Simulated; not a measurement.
Entries from a set of simulations; values are calculated unless marked as measured.

VSe2 (P-3m1): Migdal–Eliashberg transition temperature. Symmetry: P-3m1, No. 164, trigonal system. Conventional cell: a = 3.274 Å, b = 3.274 Å, c = 6.150 Å, α = 90.00°, β = 90.00°, γ = 120.00°. V has 6 Se at 2.46 Å nearest. Nearest to Se lie 3 V at 2.46 Å. Farther neighbours and most contacts between anions are not listed. The calculation used DFT PBEsol, scalar-relativistic, plane waves, PAW, with cutoff 420 eV, 9×9×4 k-mesh, Methfessel-Paxton occupations, smearing width 0.2 eV, 18×18×8 scattering mesh, 3×3×2 q-mesh in one of its runs. The meshes are q 3×3×2, k 9×9×4, scattering 18×18×8. The coupling constant λ is 1.08. The log mean phonon energy ħω_log is 11.6 meV and the Allen–Dynes Tc at μ* = 0.1 is 11.3 K. The Allen–Dynes Tc at μ* = 0.13 is 9.72 K, the anisotropic Eliashberg Tc at μ* = 0.1 is 11.5 K and the anisotropic Eliashberg Tc at μ* = 0.13 is 9.94 K. It took 7 runs, 5.8 min in all on 8 threads of Arm Neoverse V2, shared host (the runs of this entry). In the last run (PBEsol, q 3×3×2, k 9×9×4, scattering 18×18×8), with λ = 1.1 and ħω_log = 11.6 meV, Tc at μ* = 0.13 is 9.1 K by McMillan's formula, 9.7 K by Allen and Dynes's and 9.9 K by the anisotropic Eliashberg equations. Raising μ* from 0.10 to 0.16 lowers the Allen–Dynes value from 11 to 8.2 K. The resistivity is not converged: the component that moves most changes by 11 % between the two finest meshes at 300 K. The run's transport test calls it not converged in the mesh; ρ(300 K) moves by 11 % in the component that moves most. In 1 of the runs shown, the last among them, the self-energy step met imaginary modes and the program fell back to plain Fourier phonons, a sign of a lattice near an instability that the q mesh may not hold. μ* is a typed number, phonons are harmonic, and spin fluctuations are left out; at μ* = 0.13 McMillan's formula turns 1 % in λ into about 1.6 % in Tc.

[Hosts, paths, dates, database ids (printed as entryN), source tags and the programs' standing remarks are cut or masked in the printed files.]
